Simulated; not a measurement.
# The (100) face of WSi2 (18-atom slab): surface electronic structure, part 3 of 4

Aim: the bands that angle-resolved photoemission would see on the (100) face of WSi2 (18-atom slab), and the vacuum level. Spin–orbit coupling is left out of the bands unless a step names it.

DFT, PBE, plane-wave PAW, scalar-relativistic; PAW set soft_1.

So far, work function, upper face (eV): step 3 (relaxing the atoms) 4.91.

### Step 4. Bands by layer (continued)

Table of broadened DOS, unweighted empty DOS by E, zero at the Fermi level; read off at these points:

```tsv
E (eV)	broadened DOS, unweighted empty DOS (states/eV/cell)
-0.93	8.0e-5
-0.82	6.0e-4
-0.72	0.00360
-0.62	0.0176
-0.53	0.0705
-0.42	0.230
-0.33	0.618
-0.23	1.37
-0.12	2.51
-0.03	3.86
0.07	5.03
0.17	5.64
0.28	5.62
0.38	5.17
0.47	4.66
0.57	4.39
0.68	4.49
0.78	4.94
0.88	5.64
0.97	6.41
1.07	7.08
1.18	7.52
1.27	7.66
1.38	7.54
1.48	7.29
1.57	7.13
1.68	7.20
1.77	7.56
1.88	8.14
1.98	8.77
2.08	9.31
2.17	9.63
2.27	9.75
```

The spectra weight each projected shell by its atomic cross section (Dirac–Hartree–Slater) and angular factor, for unpolarised light with the analyser at 60° from the beam. Broadening, on top of any smearing of the DOS itself: a Gaussian of 0.2 eV and a Lorentzian of 0.05 eV plus 0.03 times the binding energy (full widths), Fermi edge at 20 K. Each atom is damped by exp[−depth/(λ cos θ)], θ = 30° from the normal, λ from the universal curve. Curves are cut 10 eV under the photon energy, above any shell that the free atom's threshold puts out of reach, or at the lower edge of the window: 11.2 eV at 21.2 eV, 15.1 eV at 40.8 eV, 15.1 eV at 1486.7 eV and 15.1 eV at 5950 eV. A star in tables and legends marks shells that hold the states left over by the projection (1.8 % of the filled ones), a stand-in for orbitals that the files don't project on. Dipole terms alone, which is rough above 3 keV; no background, satellites or final-state effects.

Share of each shell in the spectrum's area (%), by photon energy:

```tsv
shell	21.2 eV	40.8 eV	1486.7 eV	5950 eV
Si 3s	1.1	5.1	14.4	13.5
Si 3p	2.5	6.9	4.6	1.1
W 6s	0.1	0.1	1.7	4.7
W 5d	96.0	87.7	78.9	79.8
```

Regions along c: top from 13.7 to 20.0 Å, middle from 10.4 to 13.6 Å.

States with weight above 0.08 nearest the zero at X of the zone, within the window kept, -8.0 to 3.1 eV (levels that the program groups as degenerate share a row):

```tsv
E (eV)	weight, total	weight, top	weight, middle
-2.48	2.00	0.28	1.43
-2.28	2.00	0.62	0.74
-1.93	2.00	0.72	0.56
-1.41	2.00	0.96	0.07
-1.38	2.00	0.70	0.59
-0.84	2.00	0.90	0.21
-0.51	2.00	0.67	0.65
0.20	2.00	0.94	0.12
2.06	2.00	0.71	0.57
2.13	2.00	0.88	0.24
```

States with weight above 0.08 nearest the zero at Y of the zone, within the window kept, -8.0 to 3.1 eV (levels that the program groups as degenerate share a row):

```tsv
E (eV)	weight, total	weight, top	weight, middle
-1.87	2.00	0.77	0.46
-1.75	2.00	0.54	0.91
-1.50	2.00	0.89	0.22
-1.07	2.00	0.86	0.28
-0.95	2.00	0.88	0.23
-0.32	2.00	0.84	0.32
0.06	2.00	0.54	0.92
0.89	2.00	0.66	0.68
1.05	2.00	0.88	0.24
1.22	2.00	0.86	0.28
```

States with weight above 0.08 nearest the zero at S of the zone, within the window kept, -8.0 to 3.1 eV (levels that the program groups as degenerate share a row):

```tsv
E (eV)	weight, total	weight, top	weight, middle
-1.93	2.00	0.42	1.15
-1.83	2.00	0.73	0.53
-1.67	2.00	0.71	0.56
-1.38	2.00	0.74	0.52
-0.49	2.00	0.59	0.80
0.26	2.00	0.95	0.09
0.32	2.00	0.98	0.04
0.51	2.00	0.93	0.13
0.89	2.00	0.51	0.96
2.02	2.00	0.76	0.48
```

The largest force component on a free atom is 0.028 eV/Å, so the atoms are at rest for these settings too. At the Fermi level the DOS is 9.46 states/eV a cell, and on the broadened curves W 5d holds 62 % of the total there.

### Step 5. Z+1 stand-in on atom 5

System of this step: ReSi24W11. The cell holds 36 atoms: 24 Si, 1 Re and 11 W. Its edges and angles: a = 6.428 Å, b = 7.830 Å, c = 24.035 Å, α = 90.0°, β = 90.0°, γ = 90.0°. It derives from Si2W. Regions: L1, 6 atoms (4 Si, 1 Re and 1 W); L2, 6 atoms (4 Si and 2 W); L3, 6 atoms (2 W and 4 Si); mid, 6 atoms (4 Si and 2 W); rest, 12 atoms (4 W and 8 Si). Vacuum lies along c.

An atom with a screened core hole acts much like the next element, so total energies with that element on different sites give core-level shifts. The cell is repeated 2×1×1 to part the stand-in from its images.

Input file input.yaml:

```yaml
crystal:
  lattice:
    - [6.4276, 0.0, 0.0]
    - [0.0, 7.8299, 0.0]
    - [0.0, 0.0, 24.0345]
  atoms:
    - { symbol: Si, position: [0.5, 0.6732707131, 0.6675786512] }
    - { symbol: Si, position: [1.0, 0.6732707131, 0.6675786512] }
    - { symbol: Si, position: [0.5, 0.3267292869, 0.6675786512] }
    - { symbol: Si, position: [1.0, 0.3267292869, 0.6675786512] }
    - { symbol: Re, position: [0.5, 1.0, 0.6622990015] }
    - { symbol: W, position: [1.0, 1.0, 0.6622990015] }
    - { symbol: Si, position: [0.25, 0.8308731317, 0.6024774743] }
    - { symbol: Si, position: [0.75, 0.8308731317, 0.6024774743] }
    - { symbol: Si, position: [0.25, 0.1691268683, 0.6024774743] }
    - { symbol: Si, position: [0.75, 0.1691268683, 0.6024774743] }
    - { symbol: W, position: [0.25, 0.5, 0.5998662216] }
    - { symbol: W, position: [0.75, 0.5, 0.5998662216] }
    - { symbol: Si, position: [0.5, 0.6653, 0.533429029] }
    - { symbol: Si, position: [1.0, 0.6653, 0.533429029] }
    - { symbol: Si, position: [0.5, 0.3347, 0.533429029] }
    - { symbol: Si, position: [1.0, 0.3347, 0.533429029] }
    - { symbol: W, position: [0.5, 1.0, 0.533429029] }
    - { symbol: W, position: [1.0, 1.0, 0.533429029] }
    - { symbol: Si, position: [0.25, 0.8347, 0.466570971] }
    - { symbol: Si, position: [0.75, 0.8347, 0.466570971] }
    - { symbol: Si, position: [0.25, 0.1653, 0.466570971] }
    - { symbol: Si, position: [0.75, 0.1653, 0.466570971] }
    - { symbol: W, position: [0.25, 0.5, 0.466570971] }
    - { symbol: W, position: [0.75, 0.5, 0.466570971] }
    - { symbol: W, position: [0.5, 1.0, 0.4001337784] }
    - { symbol: W, position: [1.0, 1.0, 0.4001337784] }
    - { symbol: Si, position: [0.5, 0.6691268683, 0.3975225257] }
    - { symbol: Si, position: [1.0, 0.6691268683, 0.3975225257] }
    - { symbol: Si, position: [0.5, 0.3308731317, 0.3975225257] }
    - { symbol: Si, position: [1.0, 0.3308731317, 0.3975225257] }
    - { symbol: Si, position: [0.25, 0.8267292869, 0.3324213488] }
    - { symbol: Si, position: [0.75, 0.8267292869, 0.3324213488] }
    - { symbol: Si, position: [0.25, 0.1732707131, 0.3324213488] }
    - { symbol: Si, position: [0.75, 0.1732707131, 0.3324213488] }
    - { symbol: W, position: [0.25, 0.5, 0.3377009985] }
    - { symbol: W, position: [0.75, 0.5, 0.3377009985] }
kpoints:
  mp_grid: { grid: [6, 6, 1] }
scf:
  occupations: { method: fermi_dirac, width: 0.05 }
  n_extra_bands: 16
hamiltonian:
  xc: pbe
  pseudopotentials: { kind: paw, paw: { folder: soft_1 } }
output:
  forces: true
  write_potential: true
  volumetric_format: []
efield:
  axis: 3
  dipole_correction: true
```

The run is started by

```console
dft run input.yaml --threads 4 --pin off --max-ram 14336MiB --backend cpu --events-out ev --progress --plain --runs-dir out
```

Numbers of over 12 decimals in the logs are rounded to 6 here.

What it wrote:

```text
[...]
Crystal: 36 atoms, lattice volume = 1209.595 Å³
Basis set: ecut = 420 eV, 23627 PW (Γ), exchange–correlation on 90×108×324 points (8 copies of the dense FFT grid, shifted against one another)
Bands: 149, of which v1, the nominal top of the filled ones, is band 133 counted from 1 (132 counted from 0)
Symmetry: 4 space group operations
[...]
k-points: 16 of 36
[...]
SCF iter   1: F=—  HF=-140378.951958 eV  |F-HF|=—  |Δ(HF+E_count)|=         —  Δρ=3.27e-2  dr2=6.42e1  ethr=3.10e-3  p=0.000 e·Å  D=3.11e-8 V/Å  ΔV_dip=-0.00 eV  dr2_dipole=1.20e-1  V_vac-E_F(+/−)=7.15/7.15 eV  ⟨swp⟩=10.7  Hψ=14426  notcnv=0  defer=1
efield: sawtooth ramp at fractional position 0.9500 (placed from the atoms, in the widest stretch of the axis that holds none; the zero of the levels goes with the place), width 0.1000; the density the first Hamiltonian is built on has a dipole p = 0.000 e·Å; the dipole correction subtracts the counter field D = 3.11e-8 V/Å, which shifts the + side's vacuum level by -0.00 eV against the − side's; the planar-averaged density in the ramp window peaks in size at 1.8e-7 e/Å³
[...]
SCF iter   2: F=—  HF=-140371.218342 eV  |F-HF|=—  |Δ(HF+E_count)|=    7.73e0  Δρ=1.68e-2  dr2=6.28e0  ethr=3.10e-3  p=-0.074 e·Å  D=-1.10e-2 V/Å  ΔV_dip=0.26 eV  dr2_dipole=3.28e-3  V_vac-E_F(+/−)=5.40/5.14 eV  ⟨swp⟩=4.9  Hψ=6211  notcnv=0  defer=31
[...]
SCF iter  12: F=-140369.685313 eV  HF=-140369.685313 eV  |F-HF|=4.05e-8  |Δ(HF+E_count)|=   2.58e-7  Δρ=1.06e-6  dr2=3.71e-8  ethr=3.77e-11  p=-0.020 e·Å  D=-2.94e-3 V/Å  ΔV_dip=0.07 eV  dr2_dipole=6.55e-10  V_vac-E_F(+/−)=4.98/4.90 eV  ⟨swp⟩=25.1  Hψ=23118  notcnv=0
SCF 1 converged in 12 iterations: F = -140369.685313 eV  dr2 = 3.71e-8
[...]
SCF converged after 12 iterations
Free energy (F): -140369.685313 eV
[...]
Internal energy: -140369.511727 eV  (E = F + TS)
E sigma→0 (E₀):  -140369.598520 eV
Entropy (-TS):   -0.173586 eV (-4.822 meV/atom)
Fermi energy:    3.617294 eV
Dipole field:    D = -0.002952 V/Å  (p = -0.019735 e·Å, saw-weighted, corrected)
Work function:   Φ+ = 4.9753 eV   Φ− = 4.9043 eV
Levels:          The Fermi level and band energies are counted from a zero that moves with the ramp; work functions are not
[...]
--- Forces (eV/Å), atoms counted from 1 ---
  atom   1  Si     0.00000000     0.33101163     0.08766963
  atom   2  Si     0.00000000    -0.00479590     0.04664460
  atom   3  Si     0.00000000    -0.33101163     0.08766963
  atom   4  Si     0.00000000     0.00479590     0.04664460
  atom   5  Re     0.00000000     0.00000000    -1.68721979
  atom   6  W      0.00000000     0.00000000    -0.08402466
  atom   7  Si     0.07933688     0.25148819     0.28684967
  atom   8  Si    -0.07933688     0.25148819     0.28684967
  atom   9  Si     0.07933688    -0.25148819     0.28684967
  atom  10  Si    -0.07933688    -0.25148819     0.28684967
  atom  11  W      0.10944860     0.00000000     0.02778887
  atom  12  W     -0.10944860     0.00000000     0.02778887
  atom  13  Si     0.00000000     0.24051703     0.18723433
  atom  14  Si     0.00000000     0.22097411     0.14747070
  atom  15  Si     0.00000000    -0.24051703     0.18723433
  atom  16  Si     0.00000000    -0.22097411     0.14747070
  atom  17  W      0.00000000     0.00000000    -0.04041431
  atom  18  W      0.00000000     0.00000000    -0.11027653
  atom  19  Si     0.00056342    -0.20707048    -0.12958887
  atom  20  Si    -0.00056342    -0.20707048    -0.12958887
  atom  21  Si     0.00056342     0.20707048    -0.12958887
  atom  22  Si    -0.00056342     0.20707048    -0.12958887
  atom  23  W      0.00567202     0.00000000     0.13032441
  atom  24  W     -0.00567202     0.00000000     0.13032441
  atom  25  W      0.00000000     0.00000000    -0.03958243
  atom  26  W      0.00000000     0.00000000    -0.01480902
  atom  27  Si     0.00000000     0.00717838     0.00194401
  atom  28  Si     0.00000000     0.00138262     0.00966292
  atom  29  Si     0.00000000    -0.00717838     0.00194401
  atom  30  Si     0.00000000    -0.00138262     0.00966292
  atom  31  Si     0.00054670     0.01281790     0.00423114
  atom  32  Si    -0.00054670     0.01281790     0.00423114
  atom  33  Si     0.00054670    -0.01281790     0.00423114
  atom  34  Si    -0.00054670    -0.01281790     0.00423114
  atom  35  W     -0.01231069     0.00000000     0.02647877
  atom  36  W      0.01231069     0.00000000     0.02647877
  max |Σ_I F_I| component: 7.74e-5 eV/Å
--- Band table (eV; the first three rows and the last of 16) ---
  k-point 0: bands = [... 129 lower, 3.6491, 3.7398, 3.8040, 3.8092, 3.8691, 3.9603, 3.9821, 4.4689, ... 12 higher]
  k-point 1: bands = [... 129 lower, 3.3851, 3.7300, 3.7731, 3.8483, 3.8770, 4.1512, 4.2234, 4.4921, ... 12 higher]
  k-point 2: bands = [... 129 lower, 3.4886, 3.5356, 3.7756, 3.8690, 3.9099, 4.3430, 4.4027, 4.5014, ... 12 higher]
  k-point 15: bands = [... 129 lower, 2.8722, 2.9131, 2.9364, 3.5303, 3.5365, 3.6228, 3.6264, 4.4295, ... 12 higher]
```

Wall time 4 min (4 threads of Intel Xeon at 2.50GHz (Skylake/Cascade Lake), shared host); peak memory 4.6 GiB; 15 min of CPU time.

Numbers from this step:

- free energy: -140369.6853 eV
- energy at zero smearing: -140369.5985 eV
- smearing term TS: 0.1736 eV
- Fermi energy: 3.617 eV
- symmetry operations: 4

### Step 6. Z+1 stand-in on atom 3

A single point: the atoms stay put, and the electrons are solved self-consistently.

System of this step: Si23PW12. The cell holds 36 atoms: 23 Si, 1 P and 12 W. Its edges and angles: a = 6.428 Å, b = 7.830 Å, c = 24.035 Å, α = 90.0°, β = 90.0°, γ = 90.0°. It derives from Si2W. Regions: L1, 6 atoms (1 P, 3 Si and 2 W); L2, 6 atoms (4 Si and 2 W); L3, 6 atoms (2 W and 4 Si); mid, 6 atoms (4 Si and 2 W); rest, 12 atoms (4 W and 8 Si). Vacuum lies along c.

The same swap on atom 3.

input.yaml, as its differences from that of step 5:

```diff
@@ -8,5 +8,5 @@
     - { symbol: Si, position: [1.0, 0.6732707131, 0.6675786512] }
-    - { symbol: Si, position: [0.5, 0.3267292869, 0.6675786512] }
+    - { symbol: P, position: [0.5, 0.3267292869, 0.6675786512] }
     - { symbol: Si, position: [1.0, 0.3267292869, 0.6675786512] }
-    - { symbol: Re, position: [0.5, 1.0, 0.6622990015] }
+    - { symbol: W, position: [0.5, 1.0, 0.6622990015] }
     - { symbol: W, position: [1.0, 1.0, 0.6622990015] }
```

What it wrote:

```text
[...]
Crystal: 36 atoms, lattice volume = 1209.595 Å³
Basis set: ecut = 420 eV, 23627 PW (Γ), exchange–correlation on 90×108×324 points (8 copies of the dense FFT grid, shifted against one another)
Bands: 149, of which v1, the nominal top of the filled ones, is band 133 counted from 1 (132 counted from 0)
Symmetry: 2 space group operations
[...]
k-point 0: bands = [... 129 lower, 3.6808, 3.7956, 3.8488, 3.8516, 3.9595, 3.9990, 4.0735, 4.5606, ... 12 higher]
  k-point 1: bands = [... 129 lower, 3.3995, 3.8358, 3.8694, 3.8934, 3.9135, 4.1848, 4.3002, 4.5740, ... 12 higher]
  k-point 2: bands = [... 129 lower, 3.5765, 3.5896, 3.8625, 3.9310, 3.9531, 4.3501, 4.4103, 4.5773, ... 12 higher]
  k-point 15: bands = [... 129 lower, 2.9701, 2.9727, 2.9836, 3.4005, 3.6472, 3.6617, 3.6661, 4.4163, ... 12 higher]
[key lines of the parts left out:]
SCF converged after 11 iterations
Free energy (F): -140006.347972 eV
Fermi energy:    3.659571 eV
Dipole field:    D = 0.001407 V/Å  (p = 0.009407 e·Å, saw-weighted, corrected)
Work function:   Φ+ = 4.8722 eV   Φ− = 4.9060 eV
```

The job ended after 4 min (4 threads; peak memory 4.5 GiB).

This step gave:

* free energy: -140006.3480 eV
* energy at zero smearing: -140006.2690 eV
* smearing term TS: 0.1580 eV
* Fermi energy: 3.660 eV
* symmetry operations: 2

### Step 7. Z+1 stand-in on atom 11

System of this step: ReSi24W11. The cell holds 36 atoms: 24 Si, 11 W and 1 Re. Cell: a = 6.428 Å, b = 7.830 Å, c = 24.035 Å, α = 90.0°, β = 90.0°, γ = 90.0°. It derives from Si2W. Regions: L1, 6 atoms (4 Si and 2 W); L2, 6 atoms (4 Si, 1 Re and 1 W); L3, 6 atoms (2 W and 4 Si); mid, 6 atoms (4 Si and 2 W); rest, 12 atoms (4 W and 8 Si). Vacuum lies along c.

The same swap on atom 11.

input.yaml, as its differences from that of step 6:

```diff
@@ -8,3 +8,3 @@
     - { symbol: Si, position: [1.0, 0.6732707131, 0.6675786512] }
-    - { symbol: P, position: [0.5, 0.3267292869, 0.6675786512] }
+    - { symbol: Si, position: [0.5, 0.3267292869, 0.6675786512] }
     - { symbol: Si, position: [1.0, 0.3267292869, 0.6675786512] }
@@ -16,3 +16,3 @@
     - { symbol: Si, position: [0.75, 0.1691268683, 0.6024774743] }
-    - { symbol: W, position: [0.25, 0.5, 0.5998662216] }
+    - { symbol: Re, position: [0.25, 0.5, 0.5998662216] }
     - { symbol: W, position: [0.75, 0.5, 0.5998662216] }
```

What it wrote:

```text
[...]
Crystal: 36 atoms, lattice volume = 1209.595 Å³
Basis set: ecut = 420 eV, 23627 PW (Γ), exchange–correlation on 90×108×324 points (8 copies of the dense FFT grid, shifted against one another)
Bands: 149, of which v1, the nominal top of the filled ones, is band 133 counted from 1 (132 counted from 0)
Symmetry: 4 space group operations
[...]
k-point 0: bands = [... 129 lower, 3.5667, 3.7801, 3.8031, 3.8368, 3.8604, 3.9802, 4.0275, 4.5355, ... 12 higher]
  k-point 1: bands = [... 129 lower, 3.3263, 3.7311, 3.8266, 3.8798, 3.8988, 4.1250, 4.2766, 4.5458, ... 12 higher]
  k-point 2: bands = [... 129 lower, 3.5535, 3.5543, 3.8396, 3.8602, 3.9402, 4.3397, 4.5380, 4.5544, ... 12 higher]
  k-point 15: bands = [... 129 lower, 2.9542, 2.9669, 2.9707, 3.6074, 3.6195, 3.6397, 3.6483, 4.4516, ... 12 higher]
[key lines of the parts left out:]
SCF converged after 11 iterations
Free energy (F): -140369.721787 eV
Fermi energy:    3.647195 eV
Dipole field:    D = -0.001215 V/Å  (p = -0.008122 e·Å, saw-weighted, corrected)
Work function:   Φ+ = 4.9363 eV   Φ− = 4.9071 eV
```

It took 3.9 min on 4 threads; peak memory 4.6 GiB; 15 min of CPU time.

This step gave:

- free energy: -140369.7218 eV
- energy at zero smearing: -140369.6424 eV
- smearing term TS: 0.1588 eV
- Fermi energy: 3.647 eV
- symmetry operations: 4

### Step 8. Z+1 stand-in on atom 9

System of this step: Si23PW12. The cell holds 36 atoms: 23 Si, 12 W and 1 P. Cell: a = 6.428 Å, b = 7.830 Å, c = 24.035 Å, α = 90.0°, β = 90.0°, γ = 90.0°. It derives from Si2W. Regions: L1, 6 atoms (4 Si and 2 W); L2, 6 atoms (1 P, 3 Si and 2 W); L3, 6 atoms (2 W and 4 Si); mid, 6 atoms (4 Si and 2 W); rest, 12 atoms (4 W and 8 Si). Vacuum lies along c.

The same swap on atom 9.

input.yaml, as its differences from that of step 7:

```diff
@@ -14,5 +14,5 @@
     - { symbol: Si, position: [0.75, 0.8308731317, 0.6024774743] }
-    - { symbol: Si, position: [0.25, 0.1691268683, 0.6024774743] }
+    - { symbol: P, position: [0.25, 0.1691268683, 0.6024774743] }
     - { symbol: Si, position: [0.75, 0.1691268683, 0.6024774743] }
-    - { symbol: Re, position: [0.25, 0.5, 0.5998662216] }
+    - { symbol: W, position: [0.25, 0.5, 0.5998662216] }
     - { symbol: W, position: [0.75, 0.5, 0.5998662216] }
```

What it wrote:

```text
[...]
Crystal: 36 atoms, lattice volume = 1209.595 Å³
Basis set: ecut = 420 eV, 23627 PW (Γ), exchange–correlation on 90×108×324 points (8 copies of the dense FFT grid, shifted against one another)
Bands: 149, of which v1, the nominal top of the filled ones, is band 133 counted from 1 (132 counted from 0)
Symmetry: 2 space group operations
[...]
k-point 0: bands = [... 129 lower, 3.6338, 3.7862, 3.8456, 3.8590, 3.9224, 3.9830, 4.0314, 4.5540, ... 12 higher]
  k-point 1: bands = [... 129 lower, 3.3928, 3.8059, 3.8229, 3.8830, 3.8908, 4.1829, 4.2558, 4.5647, ... 12 higher]
  k-point 2: bands = [... 129 lower, 3.5413, 3.5572, 3.8301, 3.8771, 3.9526, 4.3959, 4.4403, 4.5540, ... 12 higher]
  k-point 15: bands = [... 129 lower, 2.9619, 2.9689, 2.9705, 3.5838, 3.6063, 3.6318, 3.6561, 4.4897, ... 12 higher]
[key lines of the parts left out:]
SCF converged after 11 iterations
Free energy (F): -140005.916529 eV
Fermi energy:    3.657944 eV
Dipole field:    D = -0.000966 V/Å  (p = -0.006459 e·Å, saw-weighted, corrected)
Work function:   Φ+ = 4.9319 eV   Φ− = 4.9087 eV
```

It took 3.9 min on 4 threads; peak memory 4.5 GiB; 15 min of CPU time.

This step gave:

* free energy: -140005.9165 eV
* energy at zero smearing: -140005.8323 eV
* smearing term TS: 0.1685 eV
* Fermi energy: 3.658 eV
* symmetry operations: 2

### Step 9. Z+1 stand-in on atom 17

System of this step: ReSi24W11. The cell holds 36 atoms: 24 Si, 11 W and 1 Re. Cell: a = 6.428 Å, b = 7.830 Å, c = 24.035 Å, α = 90.0°, β = 90.0°, γ = 90.0°. It derives from Si2W. Regions: L1, 6 atoms (4 Si and 2 W); L2, 6 atoms (4 Si and 2 W); L3, 6 atoms (1 Re, 1 W and 4 Si); mid, 6 atoms (4 Si and 2 W); rest, 12 atoms (4 W and 8 Si). Vacuum lies along c.

The same swap on atom 17.

input.yaml, as its differences from that of step 8:

```diff
@@ -14,3 +14,3 @@
     - { symbol: Si, position: [0.75, 0.8308731317, 0.6024774743] }
-    - { symbol: P, position: [0.25, 0.1691268683, 0.6024774743] }
+    - { symbol: Si, position: [0.25, 0.1691268683, 0.6024774743] }
     - { symbol: Si, position: [0.75, 0.1691268683, 0.6024774743] }
@@ -22,3 +22,3 @@
     - { symbol: Si, position: [1.0, 0.3347, 0.533429029] }
-    - { symbol: W, position: [0.5, 1.0, 0.533429029] }
+    - { symbol: Re, position: [0.5, 1.0, 0.533429029] }
     - { symbol: W, position: [1.0, 1.0, 0.533429029] }
```

What it wrote:

```text
[...]
Crystal: 36 atoms, lattice volume = 1209.595 Å³
Basis set: ecut = 420 eV, 23627 PW (Γ), exchange–correlation on 90×108×324 points (8 copies of the dense FFT grid, shifted against one another)
Bands: 149, of which v1, the nominal top of the filled ones, is band 133 counted from 1 (132 counted from 0)
Symmetry: 4 space group operations
[...]
k-point 0: bands = [... 129 lower, 3.5141, 3.8018, 3.8211, 3.8432, 3.9381, 3.9797, 4.0665, 4.4870, ... 12 higher]
  k-point 1: bands = [... 129 lower, 3.3680, 3.7598, 3.8411, 3.8710, 3.8853, 4.1427, 4.2820, 4.5011, ... 12 higher]
  k-point 2: bands = [... 129 lower, 3.5507, 3.5828, 3.7394, 3.9387, 3.9433, 4.3019, 4.5201, 4.6138, ... 12 higher]
  k-point 15: bands = [... 129 lower, 2.9475, 2.9665, 2.9702, 3.5789, 3.5886, 3.6191, 3.6522, 4.5100, ... 12 higher]
[key lines of the parts left out:]
SCF converged after 11 iterations
Free energy (F): -140369.594388 eV
Fermi energy:    3.645923 eV
Dipole field:    D = -0.000434 V/Å  (p = -0.002901 e·Å, saw-weighted, corrected)
Work function:   Φ+ = 4.9257 eV   Φ− = 4.9153 eV
```

Wall time 4 min (4 threads); peak memory 4.6 GiB; 15 min of CPU time.

Numbers from this step:

```
free energy             : -140369.5944 eV
energy at zero smearing : -140369.5121 eV
smearing term TS        : 0.1645 eV
Fermi energy            : 3.646 eV
symmetry operations     : 4
```

[end of part 3 of 4]

[Logs are printed without paths, hosts, clocks, repeated set-up lines and the standing remarks that a program may print on its own settings, such as how far it seeks lower states.]

[Hosts, paths, dates, database ids (printed as entryN), source tags and the programs' standing remarks are cut or masked in the printed files.]

[Maps of the electrostatic potential energy from the program leave out the sawtooth potential of an applied field or a dipole correction, so their vacuum need not be flat; work functions include it.]
